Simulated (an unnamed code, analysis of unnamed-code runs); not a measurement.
# A hop of H in MgH2 (P4_2/mnm), charge +1

Aim: the barrier of one jump in MgH2 (P4_2/mnm) at charge +1: V_H hop (2.7 Å). The model is a cell of 72 host atoms with 1 H taken out; H is the atom that moves.

Program: the unnamed code. Level of theory: plane-wave PAW DFT, PBEsol; nudged elastic band between two relaxed defect structures at fixed charge in a uniform background. Results are calculated unless marked as measured.

## Step 1: Starting point

The cell holds 71 atoms: 24 Mg and 47 H. Cell: a = 8.954 Å, b = 8.954 Å, c = 9.023 Å, α = 90.0°, β = 90.0°, γ = 90.0°. It derives from MgH2 (space group P4_2/mnm). Nearest the centre at fractional (0.375, 0.723, 0.583): Mg25 at 1.37 Å, H32 at 1.37 Å, H34 at 2.22 Å, Mg67 at 2.41 Å, H27 at 2.53 Å, Mg30 at 2.53 Å, H33 at 2.53 Å, H65 at 2.67 Å. The cell carries charge +1.

The cell's shortest repeat is 9.0 Å.

## Step 2: Relaxation of the start point, charge +1

The ends come first: from an unrelaxed start the top is counted from too high an energy, and the barrier comes out too low. Small random displacements break the symmetry of the ideal sites, so that the defect can distort if it gains by it. The charge of +1 is set by the electron count, and a uniform background keeps the cell neutral.

qp1.start/input.yaml

```yaml
crystal:
  lattice:
    - [8.95437031, 0.0, 0.0]
    - [0.0, 8.95437031, 0.0]
    - [0.0, 0.0, 9.0232221]
  atoms:
    - { symbol: Mg, position: [0.25, 0.25, 0.16666667] }
    - { symbol: Mg, position: [0.0, 0.0, 0.0] }
    - { symbol: H, position: [0.34777188, 0.34777188, 0.0] }
    - { symbol: H, position: [0.40222812, 0.09777188, 0.16666667] }
    - { symbol: H, position: [0.15222812, 0.15222812, 0.0] }
    - { symbol: H, position: [0.09777188, 0.40222812, 0.16666667] }
    - { symbol: Mg, position: [0.25, 0.25, 0.5] }
    - { symbol: Mg, position: [0.0, 0.0, 0.33333333] }
    - { symbol: H, position: [0.34777188, 0.34777188, 0.33333333] }
    - { symbol: H, position: [0.40222812, 0.09777188, 0.5] }
    - { symbol: H, position: [0.15222812, 0.15222812, 0.33333333] }
    - { symbol: H, position: [0.09777188, 0.40222812, 0.5] }
    - { symbol: Mg, position: [0.25, 0.25, 0.83333333] }
    - { symbol: Mg, position: [0.0, 0.0, 0.66666667] }
    - { symbol: H, position: [0.34777188, 0.34777188, 0.66666667] }
    - { symbol: H, position: [0.40222812, 0.09777188, 0.83333333] }
    - { symbol: H, position: [0.15222812, 0.15222812, 0.66666667] }
    - { symbol: H, position: [0.09777188, 0.40222812, 0.83333333] }
    - { symbol: Mg, position: [0.25, 0.75, 0.16666667] }
    - { symbol: Mg, position: [0.0, 0.5, 0.0] }
    - { symbol: H, position: [0.34777188, 0.84777188, 0.0] }
    - { symbol: H, position: [0.40222812, 0.59777188, 0.16666667] }
    - { symbol: H, position: [0.15222812, 0.65222812, 0.0] }
    - { symbol: H, position: [0.09777188, 0.90222812, 0.16666667] }
    - { symbol: Mg, position: [0.25, 0.75, 0.5] }
    - { symbol: Mg, position: [0.0, 0.5, 0.33333333] }
    - { symbol: H, position: [0.34777188, 0.84777188, 0.33333333] }
    - { symbol: H, position: [0.15222812, 0.65222812, 0.33333333] }
    - { symbol: H, position: [0.09777188, 0.90222812, 0.5] }
    - { symbol: Mg, position: [0.25, 0.75, 0.83333333] }
    - { symbol: Mg, position: [0.0, 0.5, 0.66666667] }
    - { symbol: H, position: [0.34777188, 0.84777188, 0.66666667] }
    - { symbol: H, position: [0.40222812, 0.59777188, 0.83333333] }
    - { symbol: H, position: [0.15222812, 0.65222812, 0.66666667] }
    - { symbol: H, position: [0.09777188, 0.90222812, 0.83333333] }
    - { symbol: Mg, position: [0.75, 0.25, 0.16666667] }
    - { symbol: Mg, position: [0.5, 0.0, 0.0] }
    - { symbol: H, position: [0.84777188, 0.34777188, 0.0] }
    - { symbol: H, position: [0.90222812, 0.09777188, 0.16666667] }
    - { symbol: H, position: [0.65222812, 0.15222812, 0.0] }
    - { symbol: H, position: [0.59777188, 0.40222812, 0.16666667] }
    - { symbol: Mg, position: [0.75, 0.25, 0.5] }
    - { symbol: Mg, position: [0.5, 0.0, 0.33333333] }
    - { symbol: H, position: [0.84777188, 0.34777188, 0.33333333] }
    - { symbol: H, position: [0.90222812, 0.09777188, 0.5] }
    - { symbol: H, position: [0.65222812, 0.15222812, 0.33333333] }
    - { symbol: H, position: [0.59777188, 0.40222812, 0.5] }
    - { symbol: Mg, position: [0.75, 0.25, 0.83333333] }
    - { symbol: Mg, position: [0.5, 0.0, 0.66666667] }
    - { symbol: H, position: [0.84777188, 0.34777188, 0.66666667] }
    - { symbol: H, position: [0.90222812, 0.09777188, 0.83333333] }
    - { symbol: H, position: [0.65222812, 0.15222812, 0.66666667] }
    - { symbol: H, position: [0.59777188, 0.40222812, 0.83333333] }
    - { symbol: Mg, position: [0.75, 0.75, 0.16666667] }
    - { symbol: Mg, position: [0.5, 0.5, 0.0] }
    - { symbol: H, position: [0.84777188, 0.84777188, 0.0] }
    - { symbol: H, position: [0.90222812, 0.59777188, 0.16666667] }
    - { symbol: H, position: [0.65222812, 0.65222812, 0.0] }
    - { symbol: H, position: [0.59777188, 0.90222812, 0.16666667] }
    - { symbol: Mg, position: [0.75, 0.75, 0.5] }
    - { symbol: Mg, position: [0.5, 0.5, 0.33333333] }
    - { symbol: H, position: [0.84777188, 0.84777188, 0.33333333] }
    - { symbol: H, position: [0.90222812, 0.59777188, 0.5] }
    - { symbol: H, position: [0.65222812, 0.65222812, 0.33333333] }
    - { symbol: H, position: [0.59777188, 0.90222812, 0.5] }
    - { symbol: Mg, position: [0.75, 0.75, 0.83333333] }
    - { symbol: Mg, position: [0.5, 0.5, 0.66666667] }
    - { symbol: H, position: [0.84777188, 0.84777188, 0.66666667] }
    - { symbol: H, position: [0.90222812, 0.59777188, 0.83333333] }
    - { symbol: H, position: [0.65222812, 0.65222812, 0.66666667] }
    - { symbol: H, position: [0.59777188, 0.90222812, 0.83333333] }
total_charge: 1
basis:
  ecutwfc: 420
  xc_grid: 2
hamiltonian:
  xc: pbesol
kpoints:
  mp_grid: { grid: [1, 1, 1], shift: [0.25, 0.25, 0.25] }
scf:
  occupations: { method: fixed }
  max_iter: 100
output:
  forces: true
relax:
  f_tol: 0.02
  max_steps: 70
  random_displacement: { amplitude: 0.03, seed: 2722 }
```

Command:

```bash
$ dft run input.yaml --threads 4 --pin off --max-ram 7536MiB --backend cpu --events-out ev --progress --plain --runs-dir out
```

Numbers of over 12 decimals in the logs are rounded to 6 here.

Output:

```text
[... repeated set-up lines and file paths are left out, and long positions are rounded to six places ...]
The last accepted step is kept in <dir> (removed where the run ends without a failure and the disk answers)
Engine: dft, aarch64-unknown-linux-gnu
Pseudopotentials: kind: paw
Pseudopotential: Mg, paw, valence charge 10, recommended cutoff 420 eV (normal), Mg.paw
Pseudopotential: H, paw, valence charge 1, recommended cutoff 420 eV (normal), H.paw
Functional definition: PBEsol
  exchange = pbesol_x
  correlation = pbesol_c
Crystal: 71 atoms, lattice volume = 723.489 Å³
Basis set: ecut = 420 eV, 14111 PW (Γ), exchange–correlation on 120×120×128 points (8 copies of the dense FFT grid, shifted against one another)
Bands: 214, of which v1, the nominal top of the filled ones, is band 143 counted from 1 (142 counted from 0)
Symmetry: 1 space group operations
k-points: 1
Non-local potential: Mg, projectors of the file, l = 0: 3, l = 1: 2, l = 2: 1
Non-local potential: H, projectors of the file, l = 0: 2, l = 1: 1
PAW form: soft (Blöchl's): semilocal exchange-correlation on the pseudo side does not see the compensation charge
PAW frozen core: Mg, regenerated for the run's functional, and the local potential with it (the file was generated under x = pbe(κ = 0.804, μ = 0.219515), c = pbe(β = 0.066725))
PAW one-centre angular grid: Mg, 110 points (default); XC on 64 Gauss nodes
PAW one-centre angular grid: H, 110 points (default); XC on 64 Gauss nodes
Initial density: superposition of atomic densities (neutral atoms scaled as one to the charged cell's electrons: chi_scale 0, normalization atom), corrected by the library's trained network
Initial wavefunctions: pseudopotential atomic-orbital guess
Functional: x = pbesol(κ = 0.804, μ = 0.123457), c = pbesol(β = 0.046)
SCF iter   1: F=—  HF=-46640.587841 eV  |F-HF|=—  |Δ(HF+E_count)|=         —  Δρ=1.06e-2  dr2=1.04e0  ethr=1.77e-3  ⟨swp⟩=5.0  Hψ=604  notcnv=0  defer=67
preconditioner: auto → Resta (q_TF=auto, 2.337 Å⁻¹)  ε∞=2.6  [insulator: Δε(μ)=2.157 eV  Ē_g=10.485 eV  n_scr=170 (ndim 8)  ℏωp=13.4 eV  f_vac=0.000  ε∞_Penn≈2.6]
SCF iter   2: F=—  HF=-46640.274556 eV  |F-HF|=—  |Δ(HF+E_count)|=   3.13e-1  Δρ=5.07e-3  dr2=2.48e-1  ethr=3.63e-4  ⟨swp⟩=2.0  Hψ=224  notcnv=0  defer=69
SCF iter   3: F=—  HF=-46640.186036 eV  |F-HF|=—  |Δ(HF+E_count)|=   8.85e-2  Δρ=7.30e-4  dr2=5.69e-3  ethr=8.69e-5  ⟨swp⟩=3.0  Hψ=200  notcnv=0  defer=38
automatic band count: iteration 3 solves 183 bands in place of 214: the levels show a gap, and the empty bands left out lie too high to hold charge; the band table lists the bands solved (type scf.n_extra_bands for more)
SCF iter   4: F=—  HF=-46640.186682 eV  |F-HF|=—  |Δ(HF+E_count)|=   6.45e-4  Δρ=1.82e-4  dr2=2.81e-4  ethr=1.99e-6  ⟨swp⟩=2.0  Hψ=304  notcnv=0  defer=38
iter 5 did not close the SCF: its close was put off for the readings that it lacked (scf_convergence_deferred on its scf_iter line)
SCF iter   5: F=-46640.186725 eV  HF=-46640.186724 eV  |F-HF|=2.28e-7  |Δ(HF+E_count)|=   4.28e-5  Δρ=3.57e-5  dr2=9.63e-6  ethr=9.83e-8  ⟨swp⟩=2.0  Hψ=286  notcnv=0  defer=38
SCF iter   6: F=-46640.186726 eV  HF=-46640.186726 eV  |F-HF|=4.16e-8  |Δ(HF+E_count)|=   1.98e-6  Δρ=9.24e-6  dr2=8.87e-7  ethr=3.37e-9  ⟨swp⟩=2.0  Hψ=600  notcnv=0
SCF 1 converged in 6 iterations: F = -46640.186726 eV  dr2 = 8.87e-7
  greatest PAW one-centre occupation: 1.000 electrons in one spin orbital (limit 2), on the Mg atom at site 41 (counted from 0), in its partial waves of l = 0
relax step   1: F+E_penalty+E_count = -46640.18672630 eV  Δ(F+E_penalty+E_count) = +0.000e0 eV  max|allowed force component| = 1.150e0 eV/Å  Δτ_max = 0.0000 Å  (6 SCF iters, dr2 threshold 1.00e-5 eV, accepted)
[... the SCF cycles and remarks between the steps are left out from here to the last step ...]
relax step   2: F+E_penalty+E_count = -46640.91635205 eV  Δ(F+E_penalty+E_count) = -7.296e-1 eV  max|allowed force component| = 2.252e-1 eV/Å  Δτ_max = 0.1947 Å  (5 SCF iters, dr2 threshold 8.26e-5 eV, accepted)
relax step   3: F+E_penalty+E_count = -46641.07082016 eV  Δ(F+E_penalty+E_count) = -1.545e-1 eV  max|allowed force component| = 6.201e-2 eV/Å  Δτ_max = 0.1227 Å  (6 SCF iters, dr2 threshold 3.17e-6 eV, accepted)
SCF iter   1: F=—  HF=-46641.080035 eV  |F-HF|=—  |Δ(HF+E_count)|=         —  Δρ=1.47e-3  dr2=1.13e-2  ethr=3.96e-5  ⟨swp⟩=4.0  Hψ=255  notcnv=0  defer=38
automatic band count: iteration 1 solves 183 bands in place of 214: the levels show a gap, and the empty bands left out lie too high to hold charge; the band table lists the bands solved (type scf.n_extra_bands for more)
SCF iter   2: F=—  HF=-46641.078542 eV  |F-HF|=—  |Δ(HF+E_count)|=   1.49e-3  Δρ=7.95e-4  dr2=3.63e-3  ethr=3.97e-6  ⟨swp⟩=2.0  Hψ=192  notcnv=0  defer=38
SCF iter   3: F=—  HF=-46641.077875 eV  |F-HF|=—  |Δ(HF+E_count)|=   6.67e-4  Δρ=5.60e-5  dr2=1.98e-5  ethr=1.27e-6  ⟨swp⟩=2.0  Hψ=198  notcnv=0  defer=38
SCF iter   4: F=—  HF=-46641.078244 eV  |F-HF|=—  |Δ(HF+E_count)|=   3.69e-4  Δρ=1.01e-5  dr2=9.54e-7  ethr=6.91e-9  ⟨swp⟩=2.0  Hψ=262  notcnv=0  defer=34
SCF iter   5: F=-46641.078244 eV  HF=-46641.078244 eV  |F-HF|=2.38e-8  |Δ(HF+E_count)|=   4.66e-7  Δρ=2.52e-6  dr2=6.08e-8  ethr=3.50e-11  ⟨swp⟩=4.0  Hψ=614  notcnv=0
SCF 4 converged in 5 iterations: F = -46641.078244 eV  dr2 = 6.08e-8
relax step   4: F+E_penalty+E_count = -46641.07824413 eV  Δ(F+E_penalty+E_count) = -7.424e-3 eV  max|allowed force component| = 8.413e-3 eV/Å  Δτ_max = 0.0340 Å  (5 SCF iters, accepted)
SCF converged after 5 iterations
Free energy (F): -46641.078244 eV
Harris-Foulkes:  -46641.078244 eV  (|F-HF|=2.38e-8)
Internal energy: -46641.078244 eV  (E = F + TS)
E sigma→0 (E₀):  -46641.078244 eV
Fermi energy:    1.964410 eV
--- Per-component energies (eV) ---
  E_band       = -8950.402071
  E_kinetic    = 2460.564008
  E_local      = -41343.925765  (includes V_loc(G=0)·N_el)
  E_nonlocal   = 2363.773411
  E_hartree    = 14832.971601
  E_xc         = -1104.251419
  E_vxc        = -1435.083274  (∫ρ·V_xc dr)
  E_paw        = -6766.684924  (= ΣΔE_a)
  E_vpaw       = -661.617620  (= ΣTr[D̂ρ^β])
  E_aug_tail   = -0.059026  (compensation charges beyond the density's cutoff)
  E_ewald      = -17084.878825
  E_core_change = 1.412694  (= ΣΔE_core)
  E_smearing   = -0.000000  (= −TS)
  E_closure    = -0.000000  (closes the sum)
  E_deformation_potential = 10.098137  (in the stress; not in F)
  Σ components = -46641.078244   (vs F -46641.078244, Δ=0.00e0)
--- Forces (eV/Å), atoms counted from 1 ---
  atom   1  Mg    -0.00010338    -0.00211482     0.00123617
  atom   2  Mg    -0.00841515     0.00801200     0.00054304
  [... 22 atoms left out ...]
  atom  25  Mg     0.00633678    -0.00581940    -0.00150169
  [... 1 atom left out ...]
  atom  27  H     -0.00023857    -0.00120469     0.00396708
  [... 2 atoms left out ...]
  atom  30  Mg     0.00180612    -0.00295143     0.00617958
  [... 1 atom left out ...]
  atom  32  H     -0.00019671    -0.00071302    -0.00335551
  atom  33  H      0.00127799    -0.00187227    -0.00028761
  atom  34  H      0.00069183     0.00015921    -0.00333067
  [... 14 atoms left out ...]
  atom  49  Mg     0.00736805    -0.00039767    -0.00298721
  [... 15 atoms left out ...]
  atom  65  H     -0.00062886     0.00206506    -0.00006394
  [... 1 atom left out ...]
  atom  67  Mg     0.00107680     0.00086042     0.00336550
  [... 2 atoms left out ...]
  atom  70  H     -0.00071259     0.00349069     0.00170230
  [... 1 atom left out ...]
  max |Σ_I F_I| component: 1.40e-4 eV/Å
--- Relaxed structure (4 steps of the walk, 4 accepted, 0 SCFs on fresh bases) ---
  F+E_penalty+E_count = -46641.07824413 eV   max|allowed force component| = 8.413e-3 eV/Å
  atoms:
    - { symbol: Mg, position: [0.248738, 0.250285, 0.166581] }
    - { symbol: Mg, position: [0.007106, -0.007058, 0.000445] }
    [... 22 atoms left out ...]
    - { symbol: Mg, position: [0.228556, 0.771535, 0.500406] }
    [... 1 atom left out ...]
    - { symbol: H, position: [0.354235, 0.839160, 0.341829] }
    [... 2 atoms left out ...]
    - { symbol: Mg, position: [0.254177, 0.745833, 0.831946] }
    [... 1 atom left out ...]
    - { symbol: H, position: [0.353873, 0.839425, 0.659562] }
    - { symbol: H, position: [0.406184, 0.593535, 0.829588] }
    - { symbol: H, position: [0.160978, 0.645835, 0.658969] }
    [... 14 atoms left out ...]
    - { symbol: Mg, position: [0.499951, 0.001002, 0.666779] }
    [... 15 atoms left out ...]
    - { symbol: H, position: [0.601355, 0.908304, 0.500571] }
    [... 1 atom left out ...]
    - { symbol: Mg, position: [0.519120, 0.480989, 0.683075] }
    [... 2 atoms left out ...]
    - { symbol: H, position: [0.643660, 0.653365, 0.664067] }
    [... 1 atom left out ...]
```

Run time: 13 s. Hardware: 4 threads of Arm Neoverse V2, shared host; peak memory 0.95 GiB.

The steps of the relaxation:

```tsv
step	energy less that of the first step (eV)	largest force component (eV/Å)
1	0.0000	1.1495
2	-0.7296	0.2252
3	-0.8841	0.0620
4	-0.8915	0.0084
```

The atoms that moved most (Å, from the sites as typed, ahead of the random displacement, the mean shift of all atoms taken out):

```tsv
atom	dx	dy	dz	length
Mg67	0.169	-0.168	0.144	0.279
Mg61	0.167	-0.169	-0.145	0.278
Mg25	-0.195	0.195	0.000	0.275
H29	-0.105	0.103	0.000	0.148
H53	0.053	-0.051	0.125	0.145
H41	0.052	-0.053	-0.125	0.145
H34	0.076	-0.055	-0.073	0.119
H27	0.055	-0.075	0.073	0.118
```

Neighbours of H32 at the end:

```tsv
atom	distance (Å)
Mg25	1.921
Mg49	1.952
Mg30	1.980
H34	2.447
H65	2.711
H33	2.724
H71	2.729
H10	2.755
H35	2.778
```

Numbers from this step:

| Property | Result |
| --- | --- |
| free energy | -46641.0782 eV |
| r.m.s. move of the farther half of the atoms | 0.04849 Å |
| largest move from the ideal geometry of this structure, a common shift of the far atoms taken out | 0.2823 Å |

The relaxation gained 0.892 eV and ended with a largest force component of 0.0084 eV/Å.

## Step 3: Relaxation of the end point, charge +1

The end point is relaxed in the same cell and settings, so that the two energies compare. Atoms more than 3.2 Å from the middle of the hop start where the first relaxation left them, the nearer ones on or close to their ideal places, with small random displacements.

qp1.end/input.yaml

```yaml
crystal:
  lattice:
    - [8.95437031, 0.0, 0.0]
    - [0.0, 8.95437031, 0.0]
    - [0.0, 0.0, 9.0232221]
  atoms:
    - { symbol: Mg, position: [0.24882511, 0.2502398, 0.1663903] }
    - { symbol: Mg, position: [0.00719237, -0.00710287, 0.00025505] }
[... 22 atom lines left out ...]
    - { symbol: Mg, position: [0.25, 0.75, 0.5] }
[... 1 atom line left out ...]
    - { symbol: H, position: [0.34777188, 0.84777188, 0.33333333] }
    - { symbol: H, position: [0.15222812, 0.65222812, 0.33333333] }
    - { symbol: H, position: [0.09777188, 0.90222812, 0.5] }
    - { symbol: Mg, position: [0.25, 0.75, 0.83333333] }
[... 1 atom line left out ...]
    - { symbol: H, position: [0.402214, 0.597786, 0.5] }
    - { symbol: H, position: [0.40222812, 0.59777188, 0.83333333] }
    - { symbol: H, position: [0.15222812, 0.65222812, 0.66666667] }
[... 14 atom lines left out ...]
    - { symbol: Mg, position: [0.5, 0.0, 0.66666667] }
[... 15 atom lines left out ...]
    - { symbol: H, position: [0.59777188, 0.90222812, 0.5] }
[... 1 atom line left out ...]
    - { symbol: Mg, position: [0.5, 0.5, 0.66666667] }
[... 2 atom lines left out ...]
    - { symbol: H, position: [0.65222812, 0.65222812, 0.66666667] }
    - { symbol: H, position: [0.59624675, 0.9016593, 0.83218864] }
total_charge: 1
basis:
  ecutwfc: 420
  xc_grid: 2
hamiltonian:
  xc: pbesol
kpoints:
  mp_grid: { grid: [1, 1, 1], shift: [0.25, 0.25, 0.25] }
scf:
  occupations: { method: fixed }
  max_iter: 100
output:
  forces: true
relax:
  f_tol: 0.02
  max_steps: 70
  random_displacement: { amplitude: 0.01, seed: 2722 }
```

Output:

```text
[...]
Crystal: 71 atoms, lattice volume = 723.489 Å³
Basis set: ecut = 420 eV, 14111 PW (Γ), exchange–correlation on 120×120×128 points (8 copies of the dense FFT grid, shifted against one another)
Bands: 214, of which v1, the nominal top of the filled ones, is band 143 counted from 1 (142 counted from 0)
Symmetry: 1 space group operations
k-points: 1
[...]
SCF iter   1: F=—  HF=-46640.491992 eV  |F-HF|=—  |Δ(HF+E_count)|=         —  Δρ=1.06e-2  dr2=9.49e-1  ethr=1.77e-3  ⟨swp⟩=5.0  Hψ=706  notcnv=0  defer=69
[...]
SCF iter   6: F=-46640.118045 eV  HF=-46640.118045 eV  |F-HF|=1.22e-7  |Δ(HF+E_count)|=   2.65e-6  Δρ=9.51e-6  dr2=8.88e-7  ethr=3.50e-9  ⟨swp⟩=4.0  Hψ=505  notcnv=0
SCF 1 converged in 6 iterations: F = -46640.118045 eV  dr2 = 8.88e-7
[...]
--- Relaxed structure (4 steps of the walk, 4 accepted, 0 SCFs on fresh bases) ---
  F+E_penalty+E_count = -46641.06803664 eV   max|allowed force component| = 5.483e-3 eV/Å
  atoms:
    - { symbol: Mg, position: [0.251552, 0.250078, 0.166927] }
    - { symbol: Mg, position: [0.001022, 0.001286, 0.000652] }
    [... 22 atoms left out ...]
    - { symbol: Mg, position: [0.231151, 0.730684, 0.484169] }
    [... 1 atom left out ...]
    - { symbol: H, position: [0.343925, 0.843637, 0.337684] }
    [... 2 atoms left out ...]
    - { symbol: Mg, position: [0.230964, 0.730815, 0.849334] }
    [... 1 atom left out ...]
    - { symbol: H, position: [0.404154, 0.607019, 0.503217] }
    - { symbol: H, position: [0.404387, 0.607706, 0.829931] }
    - { symbol: H, position: [0.158235, 0.657694, 0.666754] }
    [... 14 atoms left out ...]
    - { symbol: Mg, position: [0.521543, 0.021189, 0.667047] }
    [... 15 atoms left out ...]
    - { symbol: H, position: [0.589201, 0.895565, 0.508107] }
    [... 1 atom left out ...]
    - { symbol: Mg, position: [0.503763, 0.500413, 0.666749] }
    [... 2 atoms left out ...]
    - { symbol: H, position: [0.658666, 0.649072, 0.666673] }
    [... 1 atom left out ...]
[key lines of the parts left out:]
SCF converged after 5 iterations
Free energy (F): -46641.068037 eV
Fermi energy:    1.938175 eV
```

Wall time 13 s (4 threads); peak memory 0.95 GiB.

Relaxation path:

```tsv
step	energy less that of the first step (eV)	largest force component (eV/Å)
1	0.0000	1.1135
2	-0.7467	0.2970
3	-0.9433	0.0503
4	-0.9500	0.0055
```

The atoms that moved most (Å, from the sites as typed, ahead of the random displacement):

```tsv
atom	dx	dy	dz	length
Mg25	-0.170	-0.172	-0.144	0.281
Mg30	-0.171	-0.171	0.143	0.281
Mg61	-0.154	0.176	0.139	0.272
Mg49	0.192	0.190	0.002	0.270
H23	-0.087	-0.038	0.123	0.155
H52	0.148	0.033	-0.003	0.152
H53	-0.047	0.070	-0.122	0.149
H28	-0.051	-0.056	-0.127	0.147
```

Neighbours of H32 at the end:

```tsv
atom	distance (Å)
Mg25	1.912
Mg67	1.971
Mg61	2.009
H47	2.523
H27	2.648
H34	2.689
H64	2.725
H70	2.741
H15	2.785
```

This step gave:

```
free energy                                                                                       : -46641.0680 eV
r.m.s. move of the farther half of the atoms                                                      : 0.04812 Å
largest move from the ideal geometry of this structure, a common shift of the far atoms taken out : 0.2823 Å
```

The relaxation gained 0.950 eV and ended with a largest force component of 0.0055 eV/Å. The end lies 0.010 eV above the start.

(Continued in part 2 of 3.)

[Logs are printed without paths, hosts, clocks, repeated set-up lines and the standing remarks that a program may print on its own settings, such as how far it seeks lower states.]

[Hosts, paths, dates, database ids (printed as entryN), source tags and the programs' standing remarks are cut or masked in the printed files.]
